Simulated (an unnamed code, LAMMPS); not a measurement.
# Glassy 57SiO2-27Al2O3-16BaO (mol %) (149 atoms): a short ab initio trajectory

Aim: follow glassy 57SiO2-27Al2O3-16BaO (mol %) (149 atoms) for a short time with forces from DFT, then look at structure and electrons in the last frame.

Main program and level: unnamed code; Kohn-Sham DFT, PBE, PAW (set soft_2), plane waves.

### 1. Starting point

The cell holds 149 atoms: 25 Si, 24 Al, 7 Ba and 93 O. Cell: a = 13.216 Å, b = 13.216 Å, c = 13.216 Å, α = 90.0°, β = 90.0°, γ = 90.0°. 149 atoms (25 Si, 24 Al, 7 Ba, 93 O) placed at random at 2.73 g/cm³, melted at 4000 K for 10 ps at fixed volume with the Morse and Coulomb pair potential with partial charges (Pedone, Malavasi, Menziani, Cormack and Segre, J. Phys. Chem. B 110, 11780 (2006)). Quenched from 4000 K to 300 K at 25 K/ps and fixed volume, held 5 ps.

What the set-up can't give: The quench rate of 25 K/ps is orders of magnitude faster than experiment, which tends to freeze in extra defects. The network of bonds at the start is that of the classical potential that made the cell, and needn't be the one that DFT or experiment would give. The Brillouin zone is sampled at Γ only, in a cell whose shortest periodic width is 13 Å. Spin–orbit coupling is left out, which matters for the levels of the heavy elements.

### 2. How the cell was made

A classical potential supplies the starting structure, since it reaches far longer times than DFT.

This step: classical MD, Morse and Coulomb pair potential with partial charges (Pedone, Malavasi, Menziani, Cormack and Segre, J. Phys. Chem. B 110, 11780 (2006)) (LAMMPS 22 Jul 2025 - Update 4).

File in.lmp:

```
# melt-quench of Si25Al24Ba7O93
units metal
atom_style charge
boundary p p p
region box block 0 13.2156 0 13.2156 0 13.2156
create_box 4 box
mass 1 28.0850   # Si
mass 2 26.9815   # Al
mass 3 137.3270   # Ba
mass 4 15.9990   # O
create_atoms 1 random 25 254758 NULL overlap 1.5 maxtry 2000
create_atoms 2 random 24 254765 NULL overlap 1.5 maxtry 2000
create_atoms 3 random 7 254772 NULL overlap 1.5 maxtry 2000
create_atoms 4 random 93 254779 NULL overlap 1.5 maxtry 2000
pair_style hybrid/overlay pedone 5.5 coul/long 8.0
pair_coeff * * coul/long
pair_coeff 1 4 pedone 0.340554 2.006700 2.100000 1   # Si-O
pair_coeff 2 4 pedone 0.361581 1.900442 2.164818 0.9   # Al-O
pair_coeff 3 4 pedone 0.065011 1.547596 3.393410 5   # Ba-O
pair_coeff 4 4 pedone 0.042395 1.379316 3.618701 22   # O-O
set type 1 charge 2.4
set type 2 charge 1.8
set type 3 charge 1.2
set type 4 charge -1.2
kspace_style pppm 1.0e-4
neigh_modify delay 0 every 1 check yes
thermo_style custom step time temp pe press density
thermo_modify norm yes
timestep 0.002
thermo 100
min_style cg
minimize 1e-4 1e-4 200 2000
reset_timestep 0
velocity all create 4000 254759 mom yes dist gaussian
# [... 11 lines left out ...]
fix md all nvt temp 4000 300 0.2
run 74000 post no
unfix md
thermo 1250
fix md all nvt temp 300 300 0.2
run 2500 post no
unfix md
write_dump all custom glass.dump id type xs ys zs modify sort id
```

Command:

```
lmp -in in.lmp -log none -nocite
```

Numbers of over 12 decimals in the logs are rounded to 6 here.

Output:

```text
LAMMPS (22 Jul 2025 - Update 4)
Created orthogonal box = (0 0 0) to (13.2156 13.2156 13.2156)
Created 25 atoms
Created 24 atoms
Created 7 atoms
Created 93 atoms
PPPM initialization ...
  G vector (1/distance) = 0.38521232
  grid = 15 15 15
  estimated relative force accuracy = 4.6813252e-05
   Step          Time           Temp          PotEng         Press         Density
         0   0              0              0.38491555     526993.31      2.7330252
        88   0.176          0             -14.774802     -44523.878      2.7330252
Minimization stats:
  Stopping criterion = energy tolerance
  Energy initial, next-to-last, final =
     0.384915546248619   -14.773373166004  -14.7748021402414
  Force two-norm initial, final = 398.67235 3.337336
  Iterations, force evaluations = 88 105
   Step          Time           Temp          PotEng         Press         Density
         0   0              4000          -14.774802     -9112.3401      2.7330252
       500   1              1885.3244     -14.586638     -22113.186      2.7330252
      1000   2              2081.4662     -14.610349     -12206.801      2.7330252
   Step          Time           Temp          PotEng         Press         Density
      1000   2              2081.4662     -14.610349     -12206.801      2.7330252
      1666   3.332          4037.8946     -14.169636      25930.687      2.7330252
      2499   4.998          3889.4362     -14.20293      -5258.6502      2.7330252
      3332   6.664          4088.5341     -14.215395     -5482.2096      2.7330252
      4165   8.33           4236.599      -14.224905      3564.6946      2.7330252
      4998   9.996          4265.3746     -14.290448     -12758.325      2.7330252
      5831   11.662         4296.7165     -14.165098      16946.32       2.7330252
[... 1 line left out ...]
   Step          Time           Temp          PotEng         Press         Density
[... 11 lines left out ...]
     80000   160            311.66695     -14.957819     -27480.362      2.7330252
   Step          Time           Temp          PotEng         Press         Density
     80000   160            311.66695     -14.957819     -27480.362      2.7330252
     81250   162.5          308.12728     -14.955711     -10677.724      2.7330252
     82500   165            281.91169     -14.956195     -23404.989      2.7330252
```

### 3. Dynamics started at 300 K

A Nosé–Hoover thermostat steers the temperature while disturbing the dynamics little. The time step is 1.0 fs.

File input.yaml:

```yaml
crystal:
  lattice:
    - [13.2156, 0.0, 0.0]
    - [0.0, 13.2156, 0.0]
    - [0.0, 0.0, 13.2156]
  atoms:
    - { symbol: Si, position: [0.35613, 0.5514, 0.70043] }
    - { symbol: Si, position: [0.62987, 0.47602, 0.01892] }
    - { symbol: Si, position: [0.81737, 0.34078, 0.97554] }
    - { symbol: Si, position: [0.18547, 0.71311, 0.02024] }
    - { symbol: Si, position: [0.47994, 0.36902, 0.7632] }
    - { symbol: Si, position: [0.66786, 0.69961, 0.78347] }
    - { symbol: Si, position: [0.20494, 0.12708, 0.33888] }
    - { symbol: Si, position: [0.94941, 0.7876, 0.36577] }
    - { symbol: Si, position: [0.67994, 0.5894, 0.5667] }
    - { symbol: Si, position: [0.28835, 0.54128, 0.92032] }
    - { symbol: Si, position: [0.94053, 0.75009, 0.72028] }
    - { symbol: Si, position: [0.30941, 0.25767, 0.63039] }
    - { symbol: Si, position: [0.85358, 0.71328, 0.14605] }
    - { symbol: Si, position: [0.61739, 0.65552, 0.1545] }
    - { symbol: Si, position: [0.27298, 0.87116, 0.86069] }
    - { symbol: Si, position: [0.80037, 0.05401, 0.07342] }
    - { symbol: Si, position: [0.65755, 0.16273, 0.93286] }
    - { symbol: Si, position: [0.15728, 0.82852, 0.65887] }
    - { symbol: Si, position: [0.55972, 0.85243, 0.53885] }
    - { symbol: Si, position: [0.19623, 0.10148, 0.89714] }
    - { symbol: Si, position: [0.87795, 0.25457, 0.18545] }
    - { symbol: Si, position: [0.04972, 0.12252, 0.70472] }
    - { symbol: Si, position: [0.30162, 0.26226, 0.17228] }
    - { symbol: Si, position: [0.01372, 0.99496, 0.27717] }
    - { symbol: Si, position: [0.66806, 0.05419, 0.54338] }
    - { symbol: Al, position: [0.66292, 0.2177, 0.70012] }
    - { symbol: Al, position: [0.01771, 0.42935, 0.90152] }
    - { symbol: Al, position: [0.96549, 0.78757, 0.96123] }
    - { symbol: Al, position: [0.89952, 0.2755, 0.6187] }
    - { symbol: Al, position: [0.99922, 0.57633, 0.04067] }
    - { symbol: Al, position: [0.27028, 0.32726, 0.40026] }
    - { symbol: Al, position: [0.5101, 0.6451, 0.93813] }
    [... 111 atom lines left out ...]
    - { symbol: O, position: [0.87135, 0.77812, 0.04384] }
    - { symbol: O, position: [0.01091, 0.91263, 0.93796] }
    - { symbol: O, position: [0.84465, 0.80801, 0.65619] }
    - { symbol: O, position: [0.13669, 0.13679, 0.79466] }
    - { symbol: O, position: [0.96355, 0.05167, 0.75748] }
    - { symbol: O, position: [0.07086, 0.54064, 0.54502] }
kpoints:
  mp_grid: { grid: [1, 1, 1] }
hamiltonian:
  xc: pbe
scf:
  occupations: { method: fixed }
output:
  forces: true
md:
  timestep: 1.0
  n_steps: 75
  ensemble: nvt_nose_hoover
  temperature: 300
  initial_velocities: maxwell_boltzmann
  seed: 3078
```

Command:

```
dft run input.yaml --threads 4 --pin off --max-ram 8192MiB --backend cpu --events-out ev --progress --plain --runs-dir out
```

Output:

```text
Warning: md: disabling space-group detection — thermal motion breaks the input geometry's symmetry, so no spatial operation reduces the k-mesh or symmetrises the density; time reversal is kept, so that k and −k are solved as one point where they differ and the mesh holds both, and exact exchange and, on two spinor components, a DFT+U term hold to it where the run has them: [...]
Engine: dft, aarch64-unknown-linux-gnu
Pseudopotentials: kind: paw
Pseudopotential: Si, paw, valence charge 4, recommended cutoff 420 eV (normal), Si.paw
Pseudopotential: Al, paw, valence charge 3, recommended cutoff 420 eV (normal), Al.paw
Pseudopotential: Ba, paw, valence charge 10, recommended cutoff 420 eV (normal), Ba.paw
Pseudopotential: O, paw, valence charge 6, recommended cutoff 420 eV (normal), O.paw
[... 5 lines on functional and potentials left out ...]
Crystal: 149 atoms, lattice volume = 2308.132 Å³
Basis set: ecut = 420 eV, 45025 PW (Γ), exchange–correlation on 180×180×180 points (8 copies of the dense FFT grid, shifted against one another)
Bands: 549, of which v1, the nominal top of the filled ones, is band 400 counted from 1 (399 counted from 0)
Symmetry: 1 space group operations
k-points: 1
[... 9 lines on functional and potentials left out ...]
Initial density: superposition of atomic densities (neutral atoms: chi_scale 0, normalization atom), corrected by the library's trained network
Initial wavefunctions: pseudopotential atomic-orbital guess
Functional: x = pbe(κ = 0.804, μ = 0.219515), c = pbe(β = 0.066725)
SCF iter   1: F=—  HF=-123393.811335 eV  |F-HF|=—  |Δ(HF+E_count)|=         —  Δρ=2.18e-3  dr2=1.82e-1  ethr=1.77e-3  ⟨swp⟩=6.0  Hψ=1914  notcnv=0  defer=146
preconditioner: auto → Resta (q_TF=auto, 2.287 Å⁻¹)  ε∞=3.0  [insulator: Δε(μ)=3.042 eV  Ē_g=15.165 eV  n_scr=460 (ndim 8)  ℏωp=21.7 eV  f_vac=0.190  ε∞_Penn≈3.0]
SCF iter   2: F=—  HF=-123393.807988 eV  |F-HF|=—  |Δ(HF+E_count)|=   3.35e-3  Δρ=1.13e-3  dr2=4.61e-2  ethr=2.28e-5  ⟨swp⟩=4.0  Hψ=872  notcnv=0  defer=147
SCF iter   3: F=—  HF=-123393.809866 eV  |F-HF|=—  |Δ(HF+E_count)|=   1.88e-3  Δρ=5.59e-4  dr2=1.31e-2  ethr=5.77e-6  ⟨swp⟩=5.0  Hψ=718  notcnv=0  defer=124
automatic band count: iteration 3 solves 526 bands in place of 549: the levels show a gap, and the empty bands left out lie too high to hold charge; the band table lists the bands solved (type scf.n_extra_bands for more)
SCF iter   4: F=—  HF=-123393.809194 eV  |F-HF|=—  |Δ(HF+E_count)|=   6.72e-4  Δρ=1.94e-4  dr2=1.20e-3  ethr=1.64e-6  ⟨swp⟩=4.0  Hψ=724  notcnv=0  defer=124
SCF iter   5: F=—  HF=-123393.809286 eV  |F-HF|=—  |Δ(HF+E_count)|=   9.17e-5  Δρ=1.41e-4  dr2=4.53e-4  ethr=1.50e-7  ⟨swp⟩=3.0  Hψ=720  notcnv=0  defer=124
SCF iter   6: F=—  HF=-123393.809248 eV  |F-HF|=—  |Δ(HF+E_count)|=   3.83e-5  Δρ=4.09e-5  dr2=4.71e-5  ethr=5.66e-8  ⟨swp⟩=3.0  Hψ=725  notcnv=0  defer=124
SCF iter   7: F=—  HF=-123393.809967 eV  |F-HF|=—  |Δ(HF+E_count)|=   7.19e-4  Δρ=1.82e-5  dr2=9.83e-6  ethr=5.89e-9  ⟨swp⟩=3.0  Hψ=921  notcnv=0  defer=124
SCF iter   8: F=—  HF=-123393.809966 eV  |F-HF|=—  |Δ(HF+E_count)|=   1.25e-6  Δρ=1.25e-5  dr2=3.63e-6  ethr=1.23e-9  ⟨swp⟩=3.0  Hψ=739  notcnv=0  defer=124
SCF iter   9: F=—  HF=-123393.809964 eV  |F-HF|=—  |Δ(HF+E_count)|=   1.18e-6  Δρ=2.95e-6  dr2=2.73e-7  ethr=4.54e-10  ⟨swp⟩=2.0  Hψ=732  notcnv=0  defer=124
SCF iter  10: F=-123393.809964 eV  HF=-123393.809964 eV  |F-HF|=8.89e-8  |Δ(HF+E_count)|=   7.67e-8  Δρ=2.11e-6  dr2=9.90e-8  ethr=1.25e-11  ⟨swp⟩=4.0  Hψ=1638  notcnv=0
SCF 1 converged in 10 iterations: F = -123393.809964 eV  dr2 = 9.90e-8
  greatest PAW one-centre occupation: 0.955 electrons in one spin orbital (limit 2), on the Ba atom at site 53 (counted from 0), in its partial waves of l = 0
md step     0: t =     0.00 fs  T =   300.0 K  F+E_penalty+E_count = -123393.80996416 eV  E_kin = 5.739144 eV  conserved = -123388.07082021 eV  (10 SCF iters)
[... from here on, the SCF cycles and remarks between the steps are left out ...]
md step     1: t =     1.00 fs  T =   317.0 K  F+E_penalty+E_count = -123394.13840873 eV  E_kin = 6.064857 eV  conserved = -123388.07354361 eV  (8 SCF iters)
md step     2: t =     2.00 fs  T =   342.6 K  F+E_penalty+E_count = -123394.63133306 eV  E_kin = 6.553777 eV  conserved = -123388.07746138 eV  (9 SCF iters)
md step     3: t =     3.00 fs  T =   373.4 K  F+E_penalty+E_count = -123395.22603477 eV  E_kin = 7.143843 eV  conserved = -123388.08180465 eV  (9 SCF iters)
md step     4: t =     4.00 fs  T =   405.9 K  F+E_penalty+E_count = -123395.85246154 eV  E_kin = 7.765552 eV  conserved = -123388.08583569 eV  (9 SCF iters)
md step     5: t =     5.00 fs  T =   436.7 K  F+E_penalty+E_count = -123396.44484182 eV  E_kin = 8.353458 eV  conserved = -123388.08899934 eV  (4 SCF iters)
md step     6: t =     6.00 fs  T =   462.9 K  F+E_penalty+E_count = -123396.95061599 eV  E_kin = 8.855066 eV  conserved = -123388.09098414 eV  (4 SCF iters)
md step     7: t =     7.00 fs  T =   482.8 K  F+E_penalty+E_count = -123397.33568665 eV  E_kin = 9.236144 eV  conserved = -123388.09170468 eV  (4 SCF iters)
md step     8: t =     8.00 fs  T =   495.7 K  F+E_penalty+E_count = -123397.58608114 eV  E_kin = 9.482465 eV  conserved = -123388.09125803 eV  (3 SCF iters)
md step     9: t =     9.00 fs  T =   501.7 K  F+E_penalty+E_count = -123397.70664962 eV  E_kin = 9.598574 eV  conserved = -123388.08986840 eV  (3 SCF iters)
md step    10: t =    10.00 fs  T =   502.0 K  F+E_penalty+E_count = -123397.71749620 eV  E_kin = 9.604257 eV  conserved = -123388.08785479 eV  (9 SCF iters)
md step    11: t =    11.00 fs  T =   498.1 K  F+E_penalty+E_count = -123397.64880999 eV  E_kin = 9.529382 eV  conserved = -123388.08560261 eV  (4 SCF iters)
md step    12: t =    12.00 fs  T =   491.8 K  F+E_penalty+E_count = -123397.53480635 eV  E_kin = 9.407875 eV  conserved = -123388.08349489 eV  (4 SCF iters)
md step    13: t =    13.00 fs  T =   484.7 K  F+E_penalty+E_count = -123397.40760327 eV  E_kin = 9.271627 eV  conserved = -123388.08185889 eV  (4 SCF iters)
md step    14: t =    14.00 fs  T =   478.0 K  F+E_penalty+E_count = -123397.29199039 eV  E_kin = 9.145284 eV  conserved = -123388.08091438 eV  (4 SCF iters)
md step    15: t =    15.00 fs  T =   472.7 K  F+E_penalty+E_count = -123397.20197661 eV  E_kin = 9.042838 eV  conserved = -123388.08072764 eV  (4 SCF iters)
md step    16: t =    16.00 fs  T =   468.7 K  F+E_penalty+E_count = -123397.13972767 eV  E_kin = 8.966570 eV  conserved = -123388.08120502 eV  (4 SCF iters)
md step    17: t =    17.00 fs  T =   465.7 K  F+E_penalty+E_count = -123397.09697361 eV  E_kin = 8.908442 eV  conserved = -123388.08212673 eV  (3 SCF iters)
md step    18: t =    18.00 fs  T =   462.8 K  F+E_penalty+E_count = -123397.05841423 eV  E_kin = 8.853456 eV  conserved = -123388.08320702 eV  (4 SCF iters)
md step    19: t =    19.00 fs  T =   459.2 K  F+E_penalty+E_count = -123397.00619550 eV  E_kin = 8.784085 eV  conserved = -123388.08416397 eV  (3 SCF iters)
md step    20: t =    20.00 fs  T =   454.0 K  F+E_penalty+E_count = -123396.92436090 eV  E_kin = 8.684673 eV  conserved = -123388.08477973 eV  (9 SCF iters)
md step    21: t =    21.00 fs  T =   446.7 K  F+E_penalty+E_count = -123396.80233941 eV  E_kin = 8.544895 eV  conserved = -123388.08493366 eV  (4 SCF iters)
md step    22: t =    22.00 fs  T =   437.1 K  F+E_penalty+E_count = -123396.63692037 eV  E_kin = 8.361721 eV  conserved = -123388.08460761 eV  (4 SCF iters)
md step    23: t =    23.00 fs  T =   425.5 K  F+E_penalty+E_count = -123396.43263151 eV  E_kin = 8.139799 eV  conserved = -123388.08386481 eV  (4 SCF iters)
[...]
md step    68: t =    68.00 fs  T =   391.7 K  F+E_penalty+E_count = -123396.83125856 eV  E_kin = 7.493874 eV  conserved = -123388.08299842 eV  (4 SCF iters)
md step    69: t =    69.00 fs  T =   392.4 K  F+E_penalty+E_count = -123396.86735267 eV  E_kin = 7.507406 eV  conserved = -123388.08360224 eV  (4 SCF iters)
md step    70: t =    70.00 fs  T =   393.9 K  F+E_penalty+E_count = -123396.91682638 eV  E_kin = 7.534764 eV  conserved = -123388.08406162 eV  (9 SCF iters)
md step    71: t =    71.00 fs  T =   395.7 K  F+E_penalty+E_count = -123396.97315104 eV  E_kin = 7.569472 eV  conserved = -123388.08427970 eV  (4 SCF iters)
md step    72: t =    72.00 fs  T =   397.7 K  F+E_penalty+E_count = -123397.03342488 eV  E_kin = 7.608612 eV  conserved = -123388.08423928 eV  (4 SCF iters)
md step    73: t =    73.00 fs  T =   400.0 K  F+E_penalty+E_count = -123397.09864389 eV  E_kin = 7.653086 eV  conserved = -123388.08399988 eV  (4 SCF iters)
md step    74: t =    74.00 fs  T =   402.8 K  F+E_penalty+E_count = -123397.17276671 eV  E_kin = 7.706692 eV  conserved = -123388.08368223 eV  (3 SCF iters)
md step    75: t =    75.00 fs  T =   406.4 K  F+E_penalty+E_count = -123397.26080438 eV  E_kin = 7.774230 eV  conserved = -123388.08344141 eV  (9 SCF iters)
SCF converged after 9 iterations
Free energy (F): -123397.260804 eV
Harris-Foulkes:  -123397.260804 eV  (|F-HF|=3.74e-9)
Internal energy: -123397.260804 eV  (E = F + TS)
E sigma→0 (E₀):  -123397.260804 eV
Fermi energy:    2.899132 eV
--- Per-component energies (eV) ---
  E_band       = -3592.740150
  E_kinetic    = 19433.226077
  E_local      = -61791.855667  (includes V_loc(G=0)·N_el)
  E_nonlocal   = 5692.712449
  E_hartree    = 24271.408449
  E_xc         = -10448.130294
  E_vxc        = -11668.081019  (∫ρ·V_xc dr)
  E_paw        = -75388.053580  (= ΣΔE_a)
  E_vpaw       = -3801.790654  (= ΣTr[D̂ρ^β])
  E_aug_tail   = 0.235042  (compensation charges beyond the density's cutoff)
  E_ewald      = -25166.803280
  E_smearing   = -0.000000  (= −TS)
  E_closure    = 0.000000  (closes the sum)
  Σ components = -123397.260804   (vs F -123397.260804, Δ=0.00e0)
--- Forces (eV/Å), atoms counted from 1 ---
  atom   1  Si     2.48358293    -0.72307612    -3.17795590
  atom   2  Si    -0.24472828     0.10604321     1.60209741
  atom   3  Si     0.25749514    -0.29943171    -1.72455833
  atom   4  Si     2.42139157    -0.59244457    -0.21885207
  atom   5  Si     1.15767341    -0.34452921    -1.72835936
  atom   6  Si    -1.07266086     2.57581532     2.72838405
  atom   7  Si    -1.60990949    -1.22791277    -0.05263698
  atom   8  Si    -0.50749687     2.08637697     0.86997528
  atom   9  Si    -0.15184602     0.20982916    -1.86108679
  atom  10  Si    -0.26757312     1.45639617    -1.44498578
  atom  11  Si    -0.99171883    -1.19664671    -0.98745094
  atom  12  Si    -0.45419739    -0.32616878     0.06922883
  atom  13  Si    -1.38228538     0.50482965    -1.51213078
  atom  14  Si    -1.87687798    -1.01463371    -1.03773873
[...]
atom 148  O     -1.14225962    -0.88846079     1.10870611
  atom 149  O      0.30359678    -0.53127393    -0.25463441
  max |Σ_I F_I| component: 1.74e-4 eV/Å
--- MD trajectory: 75 steps, t = 0.0 → 75.0 fs ---
  final state: T = 406.4 K   F+E_penalty+E_count = -123397.26080438 eV   E_kin = 7.774230 eV
  conserved energy: peak-to-peak 2.088e-2 eV (1.402e-4 eV/atom) over 75.0 fs
```

Run time: 27 min. Hardware: 4 threads of Arm Neoverse V2, shared host; peak memory 3.4 GiB.

Reading the cycles: dr2 is the Hartree energy of the density residual (eV), the measure of convergence; HF is the Harris–Foulkes estimate of the energy, which meets the free energy F at convergence.

The program notes that it switched symmetry off.

The trajectory, sampled:

```tsv
time (fs)	T (K)	potential (meV/atom)	conserved (meV/atom)
0.0	300	0.0	0.00
5.0	437	-17.7	-0.12
10.0	502	-26.2	-0.11
15.0	473	-22.8	-0.07
20.0	454	-20.9	-0.09
25.0	399	-14.4	-0.07
30.0	354	-9.3	-0.05
35.0	379	-13.0	-0.07
40.0	412	-18.1	-0.09
45.0	421	-20.0	-0.07
50.0	443	-23.7	-0.08
55.0	460	-26.8	-0.10
60.0	439	-25.0	-0.10
65.0	398	-20.7	-0.07
70.0	394	-20.9	-0.09
75.0	406	-23.2	-0.08
```

Mean square displacement from the first frame to the last: Si 0.035 Å², Al 0.033 Å², Ba 0.026 Å², O 0.059 Å².

(Continued in part 2 of 2.)

[Logs are printed without paths, hosts, clocks, repeated set-up lines and the standing remarks that a program may print on its own settings, such as how far it seeks lower states.]

[Hosts, paths, dates, database ids (printed as entryN), source tags and the programs' standing remarks are cut or masked in the printed files.]
